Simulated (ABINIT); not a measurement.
An input for ABINIT 10.8.3 (Ag3SI (Pm-3m)):

```
acell 3*1.0 Angstrom
rprim 
  4.890000000000 0.000000000000 0.000000000000
  0.000000000000 4.890000000000 0.000000000000
  0.000000000000 0.000000000000 4.890000000000
ntypat 3
znucl 47 16 53
natom 5
typat 1 1 1 2 3
xred 
  0.500000000000 0.500000000000 0.000000000000
  0.000000000000 0.500000000000 0.500000000000
  0.500000000000 0.000000000000 0.500000000000
  0.500000000000 0.500000000000 0.500000000000
  0.000000000000 0.000000000000 0.000000000000
pp_dirpath "pseudos"
pseudos "Ag.upf, S.upf, I.upf"
ecut 37
ngkpt 2 2 2
nshiftk 1
shiftk 0 0 0
kptopt 1
chksymbreak 0
iscf -2
irdden 1
istwfk *1
nband 100
nbdbuf 8
tolwfr 1e-09
nstep 60
prtvol 0
indata_prefix "in"
outdata_prefix "out"
tmpdata_prefix "tmp"
```

```sh
OMP_NUM_THREADS=1 mpirun -n 4 abinit run.abi > log
```

Question: Estimate wall time and host memory on 4 MPI ranks of Arm Neoverse V1, shared host.

It took 34 s; on shared hardware allow 17 s to 68 s. Peak host memory was 0.38 GiB.

[Paths, hosts, dates, memory and timing lines, banners, echoed tables and standing remarks are left out of the program output.]

[Logs are printed without paths, hosts, clocks, repeated set-up lines and the standing remarks that a program may print on its own settings, such as how far it seeks lower states.]

[Runs of the session that timed out or met a known fault of the program may be left out.]

[Hosts, paths, dates, database ids (printed as entryN), source tags and the programs' standing remarks are cut or masked in the printed files.]

[G0W0 gaps are taken among the corrected bands and points alone; a level outside them can change the order at an edge.]

[Where the unnamed code stands beside ABINIT at settings called matched, ABINIT's density can come from a denser mesh and the files from another edition; pairs whose starting gaps differed by over 0.03 eV were left out, so agreement reads better than it is.]
